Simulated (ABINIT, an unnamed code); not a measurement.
# Do two plane-wave codes agree on K3AlH6 (I4/mmm)?, part 2 of 2

Wanted: a cross-check of GW on K3AlH6 (I4/mmm) between programs and kinds of potentials.

ABINIT 10.8.3 and the unnamed code; LDA and many-body steps on it, plane waves. Known limits of the many-body steps: not at the basis limit; coarse k mesh.

So far. Step 3 (Screening, 2×2×2 mesh, 122 bands, screening to 114.3 eV): Local fields lower ε∞ by 14 %. On a Γ-centred mesh this coarse the value itself is usually too large, while a short band sum pulls it down. Step 4 (ABINIT, norm-conserving, Godby-Needs plasmon pole): The gap on the mesh goes from 1.33 eV to 3.21 eV, a correction of +1.88 eV.

**6. ABINIT, norm-conserving, contour deformation**

This step: G0W0 on LDA, plane waves, norm-conserving pseudopotentials.

File run.abi:

```
acell 3*1.0 Angstrom
rprim 
  -2.926296000000 2.926296000000 4.621290000000
  2.926296000000 -2.926296000000 4.621290000000
  2.926296000000 2.926296000000 -4.621290000000
ntypat 3
znucl 19 13 1
natom 10
typat 1 1 1 2 3 3 3 3 3 3
xred 
  0.250000000000 0.750000000000 0.500000000000
  0.750000000000 0.250000000000 0.500000000000
  0.500000000000 0.500000000000 0.000000000000
  0.000000000000 0.000000000000 0.000000000000
  0.000000000000 0.704168000000 0.704168000000
  0.704168000000 0.000000000000 0.704168000000
  0.295832000000 0.000000000000 0.295832000000
  0.000000000000 0.295832000000 0.295832000000
  0.209262000000 0.209262000000 0.000000000000
  0.790738000000 0.790738000000 0.000000000000
pp_dirpath "pseudos"
pseudos "K.upf, Al.upf, H.upf"
ecut 32
ngkpt 2 2 2
nshiftk 1
shiftk 0 0 0
kptopt 1
chksymbreak 0
istwfk *1
occopt 1
irdwfk 1
optdriver 4
nband 122
gwcalctyp 2
ecutsigx 32
symsigma 1
nkptgw 2
kptgw 
  0.5000000000 0.5000000000 0.0000000000
  0.0000000000 0.0000000000 0.0000000000
bdgw 
  17 20
  17 20
ecuteps 4.2
irdscr 1
indata_prefix "in"
outdata_prefix "out"
tmpdata_prefix "tmp"
```

Started as:

```console
$ OMP_NUM_THREADS=1 mpirun -n 4 abinit run.abi > log
```

Numbers of over 12 decimals in the logs are rounded to 6 here.

What it wrote:

```text
.Version 10.8.3 of ABINIT. v10.8.2 released Aug 2026.

 Symmetries : space group I4/m m m (#139); Bravais tI (body-center tetrag.)
[... echo of the input left out ...]
== DATASET  1 ==================================================================
-   mpi_nproc: 4, omp_nthreads: 1 (-1 if OMP is not activated)

--- !DatasetInfo
iteration_state: {dtset: 1, }
dimensions: {natom: 10, nkpt: 4, mband: 122, nsppol: 1, nspinor: 1, nspden: 1, mpw: 9282, }
cutoff_energies: {ecut:  32.0, pawecutdg:  -1.0, }
electrons: {nelect:   3.60000000E+01, charge:   0.00000000E+00, occopt:   1.00000000E+00, tsmear:   1.00000000E-02, }

 SIGMA: Calculation of the GW corrections

 Based on a program developped by R.W. Godby, V. Olevano, G. Onida, and L. Reining.
 Incorporated in ABINIT by V. Olevano, G.-M. Rignanese, and M. Torrent.
.Using double precision arithmetic ; gwpc =  8

[... cell and pseudopotentials left out ...]
--------------------------------------------------------------------------------

 ==== K-mesh for the wavefunctions ====
 Number of points in the irreducible wedge :     4
[... list of points left out ...]
 Together with 16 symmetry operations and time-reversal symmetry
 yields     8 points in the full Brillouin Zone.

 ==== Q-mesh for screening function ====
 Number of points in the irreducible wedge :     4
[... list of points left out ...]
 Together with 16 symmetry operations and time-reversal symmetry
 yields     8 points in the full Brillouin Zone.

 vcoul_init : cutoff-mode = AUXILIARY_FUNCTION
 q-points for optical limit:   1
     1)      0.000010    0.000020    0.000030
 setmesh: FFT mesh size selected  =   120x  120x  120
          total number of points  =      1728000

 Number of electrons calculated from density =   36.0000; Expected =   36.0000
[...]
number of omega for Sigma on real axis              0
 max omega for Sigma on real axis  [eV]           0.00
 zcut for avoiding poles [eV]                     0.10

 EPSILON^-1 parameters (SCR file):
 dimension of the eps^-1 matrix on file            445
 dimension of the eps^-1 matrix used               445
 number of plane-waves for wavefunctions          9207
 number of bands                                   122
 number of q-points in IBZ                           4
 number of frequencies                              24
 number of real frequencies                         16
 number of imag frequencies                          8

 matrix elements of self-energy operator (all in [eV])

 Perturbative Calculation

--- !SelfEnergy_ee
iteration_state: {dtset: 1, }
kpoint     : [   0.500,    0.500,    0.000, ]
spin       : 1
KS_gap     :    1.675
QP_gap     :    3.664
Delta_QP_KS:    1.989
data: !SigmaeeData |
     Band     E0 <VxcDFT>   SigX SigC(E0)      Z dSigC/dE  Sig(E)    E-E0       E
       17   1.173 -10.272 -12.815   1.655   0.752  -0.331 -10.939  -0.668   0.505
       17   0.000   0.000   0.000   0.009   0.000   0.000   0.006   0.006   0.006
       18   2.659 -11.422 -13.976   1.739   0.757  -0.322 -12.039  -0.616   2.042
[...]
--- !SelfEnergy_ee
iteration_state: {dtset: 1, }
kpoint     : [   0.000,    0.000,    0.000, ]
spin       : 1
KS_gap     :    2.919
QP_gap     :    4.813
Delta_QP_KS:    1.895
data: !SigmaeeData |
     Band     E0 <VxcDFT>   SigX SigC(E0)      Z dSigC/dE  Sig(E)    E-E0       E
[...]
20   5.572  -8.175  -3.251  -2.937   0.807  -0.239  -6.572   1.603   7.175
       20   0.000   0.000   0.000  -0.001   0.000   0.000  -0.000  -0.000  -0.000

== END DATASET(S) ==============================================================
================================================================================

 -outvars: echo values of variables after computation  --------
           etotal      0.0000000000E+00
            nband         122
             nkpt           4
          spgroup         139
 [... the other variables as echoed above ...]

 Calculation completed.
```

Hardware: 4 MPI ranks of Intel Xeon Platinum 8488C (Sapphire Rapids), shared host.

This step gave:

* G0W0 gap on the points computed: 3.164 eV
* starting gap on the mesh: 1.333 eV
* k of the valence top: 0.5, 0.5, 0
* k of the conduction bottom: 0, 0, 0
* Z at the valence top: 0.757
* Z at the conduction bottom: 0.808
* least direct G0W0 gap on the computed points: 3.664 eV

Against G0W0 in ABINIT (2×2×2 mesh, 122 bands, screening to 114.3 eV, Godby-Needs plasmon pole), the gap moves by −0.046 eV.

**7. The unnamed code, norm-conserving, Godby-Needs plasmon pole**

This step: unnamed code; G0W0 on LDA, plane waves, norm-conserving pseudopotentials.

G0W0 replaces the xc potential by the self-energy, built once from these orbitals. Only a window of levels is corrected, while the sums run over the empty bands that the input names.

File input.yaml:

```yaml
crystal:
  lattice:
    - [-2.926296, 2.926296, 4.62129]
    - [2.926296, -2.926296, 4.62129]
    - [2.926296, 2.926296, -4.62129]
  atoms:
    - { symbol: K, position: [0.25, 0.75, 0.5] }
    - { symbol: K, position: [0.75, 0.25, 0.5] }
    - { symbol: K, position: [0.5, 0.5, 0.0] }
    - { symbol: Al, position: [0.0, 0.0, 0.0] }
    - { symbol: H, position: [0.0, 0.704168, 0.704168] }
    - { symbol: H, position: [0.704168, 0.0, 0.704168] }
    - { symbol: H, position: [0.295832, 0.0, 0.295832] }
    - { symbol: H, position: [0.0, 0.295832, 0.295832] }
    - { symbol: H, position: [0.209262, 0.209262, 0.0] }
    - { symbol: H, position: [0.790738, 0.790738, 0.0] }
kpoints:
  mp_grid: { grid: [2, 2, 2] }
hamiltonian:
  xc: lda
  pseudopotentials: { kind: nc, accuracy: standard }
scf:
  occupations: { method: fixed }
gw:
  n_empty_bands: 104
  ecut_chi: 114.29
  qp_bands: [v2, c2]
  qp_kpoints: [[0.5, 0.5, 0.0], [0.0, 0.0, 0.0]]
  screening: { model: godby_needs }
  pair_densities: pseudo
  plasmon_pole_fit_frequency: 17.7084
basis:
  ecutwfc: 870.76
```

Started as:

```console
$ dft run input.yaml --threads 4 --pin off --max-ram 7372MiB --backend cpu --events-out ev --progress --plain --runs-dir out
```

What it wrote:

```text
Warning: basis.ecutwfc = 870.76 eV is below the records' recommended 1006.821291 eV, and the density's cutoff is lower with it unless basis.ecutrho_ratio is high enough to keep the records' density cutoff: compare with a run at a higher cutoff
Engine: dft, x86_64-unknown-linux-gnu
Pseudopotentials: kind: nc
Pseudopotential: K, nc, valence charge 9, recommended cutoff 979.609905 eV (normal), K.nc.paw (PseudoDojo's, or run here from an input of PseudoDojo's; its table is named by hamiltonian.pseudopotentials.accuracy)
Pseudopotential: Al, nc, valence charge 3, recommended cutoff 598.650497 eV (normal), Al.nc.paw (PseudoDojo's, or run here from an input of PseudoDojo's; its table is named by hamiltonian.pseudopotentials.accuracy)
Pseudopotential: H, nc, valence charge 1, recommended cutoff 1006.821291 eV (normal), H.nc.paw (PseudoDojo's, or run here from an input of PseudoDojo's; its table is named by hamiltonian.pseudopotentials.accuracy)
Functional definition: SPW92
  exchange = slater_x
  correlation = pw_c
Crystal: 10 atoms, lattice volume = 158.292 Å³
Basis set: ecut = 870.76 eV, 9207 PW (Γ)
Bands: 28, of which v1, the nominal top of the filled ones, is band 18 counted from 1 (17 counted from 0)
Symmetry: 16 space group operations
Space group: I4/mmm (ITA 139), of the structure as read, at distance tolerance 5.4e-5 Å
k-points: 4 of 8
Non-local potential: K, projectors of the file, l = 0: 2, l = 1: 2, l = 2: 2
Non-local potential: Al, projectors of the file, l = 0: 2, l = 1: 2, l = 2: 2
Non-local potential: H, projectors of the file, l = 0: 2, l = 1: 1
Initial density: superposition of atomic densities (chi_scale 0.1, normalization cell, long waves kept (reshape's long-wave potential 0.03 eV rms))
Initial wavefunctions: pseudopotential atomic-orbital guess
Functional: x = slater, c = lda
SCF iter   1: F=—  HF=-2604.566569 eV  |F-HF|=—  |Δ(HF+E_count)|=         —  Δρ=5.55e-2  dr2=5.66e0  ethr=3.10e-3  ⟨swp⟩=6.5  Hψ=497  notcnv=0  defer=27
preconditioner: auto → Resta (q_TF=auto, 2.132 Å⁻¹)  ε∞=2.3  [insulator: Δε(μ)=2.858 eV  Ē_g=14.123 eV  n_scr=22 (ndim 8)  ℏωp=16.2 eV  f_vac=0.000  ε∞_Penn≈2.3]
SCF iter   2: F=—  HF=-2602.815568 eV  |F-HF|=—  |Δ(HF+E_count)|=    1.75e0  Δρ=2.24e-2  dr2=1.11e0  ethr=3.10e-3  ⟨swp⟩=4.0  Hψ=209  notcnv=0  defer=29
SCF iter   3: F=—  HF=-2602.421858 eV  |F-HF|=—  |Δ(HF+E_count)|=   3.94e-1  Δρ=3.63e-3  dr2=1.49e-2  ethr=3.09e-3  ⟨swp⟩=3.5  Hψ=164  notcnv=0  defer=26
SCF iter   4: F=—  HF=-2602.429884 eV  |F-HF|=—  |Δ(HF+E_count)|=   8.03e-3  Δρ=6.06e-4  dr2=7.46e-4  ethr=4.15e-5  ⟨swp⟩=3.8  Hψ=189  notcnv=0  defer=32
SCF iter   5: F=—  HF=-2602.430018 eV  |F-HF|=—  |Δ(HF+E_count)|=   1.35e-4  Δρ=1.52e-4  dr2=2.75e-5  ethr=2.07e-6  ⟨swp⟩=2.2  Hψ=172  notcnv=0  defer=32
SCF iter   6: F=—  HF=-2602.430033 eV  |F-HF|=—  |Δ(HF+E_count)|=   1.49e-5  Δρ=2.82e-5  dr2=7.14e-7  ethr=7.63e-8  ⟨swp⟩=3.0  Hψ=181  notcnv=0  defer=29
SCF iter   7: F=-2602.430033 eV  HF=-2602.430033 eV  |F-HF|=2.22e-9  |Δ(HF+E_count)|=   8.60e-8  Δρ=4.34e-6  dr2=2.26e-8  ethr=2.78e-10  ⟨swp⟩=26.2  Hψ=1208  notcnv=0
SCF 1 converged in 7 iterations: F = -2602.430033 eV  dr2 = 2.26e-8
NSCF: frozen V_eff on 4 k-points
G₀W₀ screening: q 1/4
[... further progress lines ...]
NSCF: frozen V_eff on 1 k-points
NSCF: frozen V_eff on 1 k-points
[...]
SCF converged after 7 iterations
Free energy (F): -2602.430033 eV
Harris-Foulkes:  -2602.430033 eV  (|F-HF|=2.22e-9)
Internal energy: -2602.430033 eV  (E = F + TS)
E sigma→0 (E₀):  -2602.430033 eV
Fermi energy:    3.357507 eV
--- Per-component energies (eV) ---
  E_band       = -354.543819
  E_kinetic    = 949.667223
  E_local      = -2278.976547  (includes V_loc(G=0)·N_el)
  E_nonlocal   = 346.703439
  E_hartree    = 604.990722
  E_xc         = -593.481156
  E_vxc        = -581.916446  (∫ρ·V_xc dr)
  E_ewald      = -1631.333715
  E_smearing   = -0.000000  (= −TS)
  E_closure    = 0.000000  (closes the sum)
  Σ components = -2602.430033   (vs F -2602.430033, Δ=0.00e0)
--- Band table (eV) ---
  k-point 0: bands = [... 14 lower, 0.6102, 0.6102, 1.3459, 1.7696, 4.6887, 6.2681, 6.7612, 6.7612, ... 6 higher]
  k-point 1: bands = [... 14 lower, -0.0565, 0.3441, 1.8756, 3.3575, 5.0310, 5.3861, 6.5591, 7.3653, ... 6 higher]
  k-point 2: bands = [... 14 lower, 0.1143, 0.5951, 1.6799, 2.5132, 6.1259, 6.3082, 6.6293, 6.8723, ... 6 higher]
  k-point 3: bands = [... 14 lower, 0.6597, 0.6597, 1.0965, 1.2045, 7.0190, 7.5035, 7.5035, 7.6818, ... 6 higher]
--- G₀W₀: ω_p = 17.7084 eV, 8 q-points, 104 empty bands' worth ---
  eigenvalues of the whole cell's RPA ε∞ on this k-mesh (on a slab, of 1 + 4πα/V) = 3.2290, 3.2290, 3.4245; static W/v taken at q = 0 is 0.303741
  GN-PPA: 385204/1487401 pairs with Re ω̃² < 0 across q-mesh
    ik  band        ε_KS         Σx   Σc(E_QP)       V_xc       Z   E_QP_lin       E_QP  E_QP is
     0    17      1.3459   -13.6544     2.3965   -10.1373  0.7755     0.2141     0.2254  root
     0    18      1.7696   -14.7449     2.6695   -10.9509  0.7574     0.6480     0.6451  root
     0    19      4.6887    -3.8513    -3.3270    -8.1673  0.8191     5.6868     5.6778  root
     0    20      6.2681    -3.2518    -3.5286    -8.1757  0.8252     7.6812     7.6634  root
     1    17      1.8756   -13.5594     2.1878   -10.2684  0.7842     0.7581     0.7724  root
     1    18      3.3575   -14.7257     2.3019   -11.4214  0.7785     2.3416     2.3551  root
     1    19      5.0310    -3.1589    -3.4099    -7.7092  0.8293     6.1833     6.1714  root
     1    20      5.3861    -3.7911    -3.3047    -8.1181  0.8206     6.4178     6.4084  root
```

The job ended after 4.7 s (4 threads; peak memory 0.99 GiB).

This step gave:

```yaml
g0w0_gap_on_the_points_computed: 3.323 eV
starting_gap_on_the_mesh: 1.331 eV
z_at_the_valence_top: 0.7785
z_at_the_conduction_bottom: 0.8191
k_of_the_valence_top: 0, 0, -0.5
k_of_the_conduction_bottom: 0, 0, 0
gap_by_the_linearised_equation: 3.345 eV
```

Against G0W0 in ABINIT (2×2×2 mesh, 122 bands, screening to 114.3 eV, Godby-Needs plasmon pole), the gap moves by +0.113 eV.

**8. The unnamed code, PAW, contour deformation**

This step: G0W0 on LDA, plane waves, PAW.

input.yaml, as its differences from that of step 7:

```diff
@@ -20,3 +20,2 @@
   xc: lda
-  pseudopotentials: { kind: nc, accuracy: standard }
 scf:
@@ -28,6 +27,2 @@
   qp_kpoints: [[0.5, 0.5, 0.0], [0.0, 0.0, 0.0]]
-  screening: { model: godby_needs }
-  pair_densities: pseudo
-  plasmon_pole_fit_frequency: 17.7084
-basis:
-  ecutwfc: 870.76
+  screening: { model: contour_deformation }
```

What it wrote:

```text
[...]
Crystal: 10 atoms, lattice volume = 158.292 Å³
Basis set: ecut = 420 eV, 3103 PW (Γ)
Bands: 28, of which v1, the nominal top of the filled ones, is band 18 counted from 1 (17 counted from 0)
Symmetry: 16 space group operations
[...]
k-points: 4 of 8
[...]
SCF iter   1: F=—  HF=-5097.278325 eV  |F-HF|=—  |Δ(HF+E_count)|=         —  Δρ=8.95e-3  dr2=1.01e-1  ethr=1.77e-3  ⟨swp⟩=4.5  Hψ=448  notcnv=0  defer=28
[...]
SCF iter   6: F=-5097.240657 eV  HF=-5097.240657 eV  |F-HF|=2.63e-9  |Δ(HF+E_count)|=   1.18e-7  Δρ=2.36e-6  dr2=7.22e-9  ethr=2.78e-10  ⟨swp⟩=12.0  Hψ=658  notcnv=0
SCF 1 converged in 6 iterations: F = -5097.240657 eV  dr2 = 7.22e-9
[...]
NSCF: frozen V_eff on 4 k-points
G₀W₀ screening: q 1/4
[... further progress lines ...]
[...]
SCF converged after 6 iterations
Free energy (F): -5097.240657 eV
[...]
Internal energy: -5097.240657 eV  (E = F + TS)
E sigma→0 (E₀):  -5097.240657 eV
Fermi energy:    3.302936 eV
[...]
--- Band table (eV) ---
  k-point 0: bands = [... 14 lower, 0.5631, 0.5631, 1.2934, 1.7158, 4.6399, 6.2142, 6.7070, 6.7070, ... 6 higher]
  k-point 1: bands = [... 14 lower, -0.1048, 0.2963, 1.8230, 3.3029, 4.9777, 5.3321, 6.5068, 7.3144, ... 6 higher]
  k-point 2: bands = [... 14 lower, 0.0663, 0.5478, 1.6269, 2.4597, 6.0749, 6.2553, 6.5746, 6.8201, ... 6 higher]
  k-point 3: bands = [... 14 lower, 0.6125, 0.6125, 1.0433, 1.1521, 6.9720, 7.4503, 7.4503, 7.6288, ... 6 higher]
--- G₀W₀: contour deformation, 6 samples at zero and on the imaginary axis and 1 off it, 8 q-points, 104 empty bands' worth ---
[...]
0    17      1.2934   -13.7138     2.5036   -10.2221  0.7413     0.2728     0.3053  root
     0    18      1.7158   -15.0078     2.7535   -11.2731  0.7336     0.7009     0.7347  root
     0    19      4.6399    -5.0990    -3.3593    -9.5923  0.8025     5.7964     5.7739  root
     0    20      6.2142    -3.3742    -3.6085    -8.3707  0.8035     7.6486     7.6022  root
     1    17      1.8230   -13.7487     2.2717   -10.4959  0.7525     0.8173     0.8419  root
     1    18      3.3029   -14.8220     2.3252   -11.5578  0.7556     2.3455     2.3640  root
     1    19      4.9777    -3.5036    -3.4346    -8.0967  0.8108     6.1616     6.1362  root
     1    20      5.3321    -4.1608    -3.3253    -8.5352  0.8023     6.4021     6.3811  root
```

Run time: 2.8 s. Hardware: 4 threads; peak memory 0.65 GiB; 9 s of CPU time.

Numbers from this step:

```yaml
g0w0_gap_on_the_points_computed: 3.410 eV
starting_gap_on_the_mesh: 1.337 eV
z_at_the_valence_top: 0.7556
z_at_the_conduction_bottom: 0.8025
k_of_the_valence_top: 0, 0, -0.5
k_of_the_conduction_bottom: 0, 0, 0
gap_by_the_linearised_equation: 3.451 eV
```

Against G0W0 in ABINIT (2×2×2 mesh, 122 bands, screening to 114.3 eV, contour deformation), the gap moves by +0.246 eV.

**9. The unnamed code, norm-conserving, contour deformation**

This step: G0W0 on LDA, plane waves, norm-conserving pseudopotentials.

input.yaml, as its differences from that of step 8:

```diff
@@ -20,2 +20,3 @@
   xc: lda
+  pseudopotentials: { kind: nc, accuracy: standard }
 scf:
@@ -28 +29,4 @@
   screening: { model: contour_deformation }
+  pair_densities: pseudo
+basis:
+  ecutwfc: 870.76
```

What it wrote:

```text
[...]
Crystal: 10 atoms, lattice volume = 158.292 Å³
Basis set: ecut = 870.76 eV, 9207 PW (Γ)
Bands: 28, of which v1, the nominal top of the filled ones, is band 18 counted from 1 (17 counted from 0)
Symmetry: 16 space group operations
[...]
k-points: 4 of 8
[...]
0    19      4.6887    -3.8513    -3.3386    -8.1673  0.8019     5.6823     5.6661  root
     0    20      6.2681    -3.2518    -3.5797    -8.1757  0.8034     7.6552     7.6124  root
     1    17      1.8756   -13.5594     2.2805   -10.2684  0.7522     0.8391     0.8651  root
     1    18      3.3575   -14.7257     2.3358   -11.4214  0.7554     2.3692     2.3890  root
     1    19      5.0310    -3.1589    -3.4251    -7.7092  0.8107     6.1799     6.1561  root
     1    20      5.3861    -3.7911    -3.3183    -8.1181  0.8021     6.4140     6.3948  root
[key lines of the parts left out:]
SCF converged after 7 iterations
Free energy (F): -2602.430033 eV
Fermi energy:    3.357507 eV
```

Wall time 4.6 s (4 threads); peak memory 0.99 GiB.

This step gave:

```
G0W0 gap on the points computed : 3.277 eV
starting gap on the mesh        : 1.331 eV
k of the valence top            : 0, 0, -0.5
k of the conduction bottom      : 0, 0, 0
gap by the linearised equation  : 3.313 eV
```

Against G0W0 in ABINIT (2×2×2 mesh, 122 bands, screening to 114.3 eV, contour deformation), the gap moves by +0.113 eV.

**10. The runs together**

Times are wall times on the hardware named with each run, good to a factor of about two.

| run | mesh | bands | screening cutoff (eV) | DFT gap (eV) | gap on the mesh (eV) | direct (eV) | ε∞ used | time |
| --- | --- | --- | --- | --- | --- | --- | --- | --- |
| ABINIT, norm-conserving, Godby-Needs plasmon pole | 2×2×2 | 122 | 114.3 | 1.333 | 3.210 | 3.713 | 3.25 | - |
| ABINIT, norm-conserving, contour deformation | 2×2×2 | 122 | 114.3 | 1.333 | 3.164 | 3.664 | 3.26 | - |
| unnamed code, norm-conserving, Godby-Needs plasmon pole | 2×2×2 | 122 | 114.29 | 1.331 | 3.323 | - | 3.29 | 4.7 s |
| unnamed code, PAW, contour deformation | 2×2×2 | 122 | 114.29 | 1.337 | 3.410 | - | 3.30 | 2.8 s |
| unnamed code, norm-conserving, contour deformation | 2×2×2 | 122 | 114.29 | 1.331 | 3.277 | - | 3.29 | 4.6 s |

**11. Results**

```
ABINIT, norm-conserving, Godby-Needs plasmon pole : 3.210 eV
ABINIT, norm-conserving, contour deformation      : 3.164 eV
unnamed code, norm-conserving, Godby-Needs plasmon pole : 3.323 eV
unnamed code, PAW, contour deformation                  : 3.410 eV
unnamed code, norm-conserving, contour deformation      : 3.277 eV
known limits                                      : not at the basis limit; coarse k mesh
```

In words: unnamed code, norm-conserving, Godby-Needs plasmon pole lies +0.113 eV from ABINIT, norm-conserving, Godby-Needs plasmon pole; the starts differ by −0.001 eV and the shifts by +0.114 eV. The unnamed code solves the quasiparticle equation for its root while ABINIT linearises it; linearised, the unnamed code gives 3.345 eV, +0.135 eV from ABINIT. The unnamed code, PAW, contour deformation lies +0.246 eV from ABINIT, norm-conserving, contour deformation; the starts differ by +0.004 eV and the shifts by +0.241 eV. The unnamed code solves the quasiparticle equation for its root while ABINIT linearises it; linearised, the unnamed code gives 3.451 eV, +0.287 eV from ABINIT. The unnamed code, norm-conserving, contour deformation lies +0.113 eV from ABINIT, norm-conserving, contour deformation; the starts differ by −0.001 eV and the shifts by +0.114 eV. The unnamed code solves the quasiparticle equation for its root while ABINIT linearises it; linearised, the unnamed code gives 3.313 eV, +0.149 eV from ABINIT. Rows with PAW differ in potentials and in the treatment of core-valence exchange; only pairs with norm-conserving files and the same frequency model test the programs themselves. The unnamed code builds its density on the GW mesh itself and its time holds the whole chain; ABINIT read a density from a denser mesh. Bands and cutoff are finite, so the gap is not at the basis limit. The miss can reach some tenths of an eV and take either sign; the mesh is an error of its own. In the G0W0 runs levels were corrected at 2 k points alone, so a gap called «on the mesh» is the least over those, and an edge elsewhere would be missed. The 2×2×2 mesh is coarse for this cell (its supercell is 12 Å along the shortest edge). The RPA ε∞ on it, from the LDA start, is 3.23 and 3.42; such meshes misread the long-range screening, most where the gap is narrow.

[Paths, hosts, dates, memory and timing lines, banners, echoed tables and standing remarks are left out of the program output.]

[Logs are printed without paths, hosts, clocks, repeated set-up lines and the standing remarks that a program may print on its own settings, such as how far it seeks lower states.]

[Runs of the session that timed out or met a known fault of the program may be left out.]

[Hosts, paths, dates, database ids (printed as entryN), source tags and the programs' standing remarks are cut or masked in the printed files.]

[G0W0 gaps are taken among the corrected bands and points alone; a level outside them can change the order at an edge.]

[Where the unnamed code stands beside ABINIT at settings called matched, ABINIT's density can come from a denser mesh and the files from another edition; pairs whose starting gaps differed by over 0.03 eV were left out, so agreement reads better than it is.]
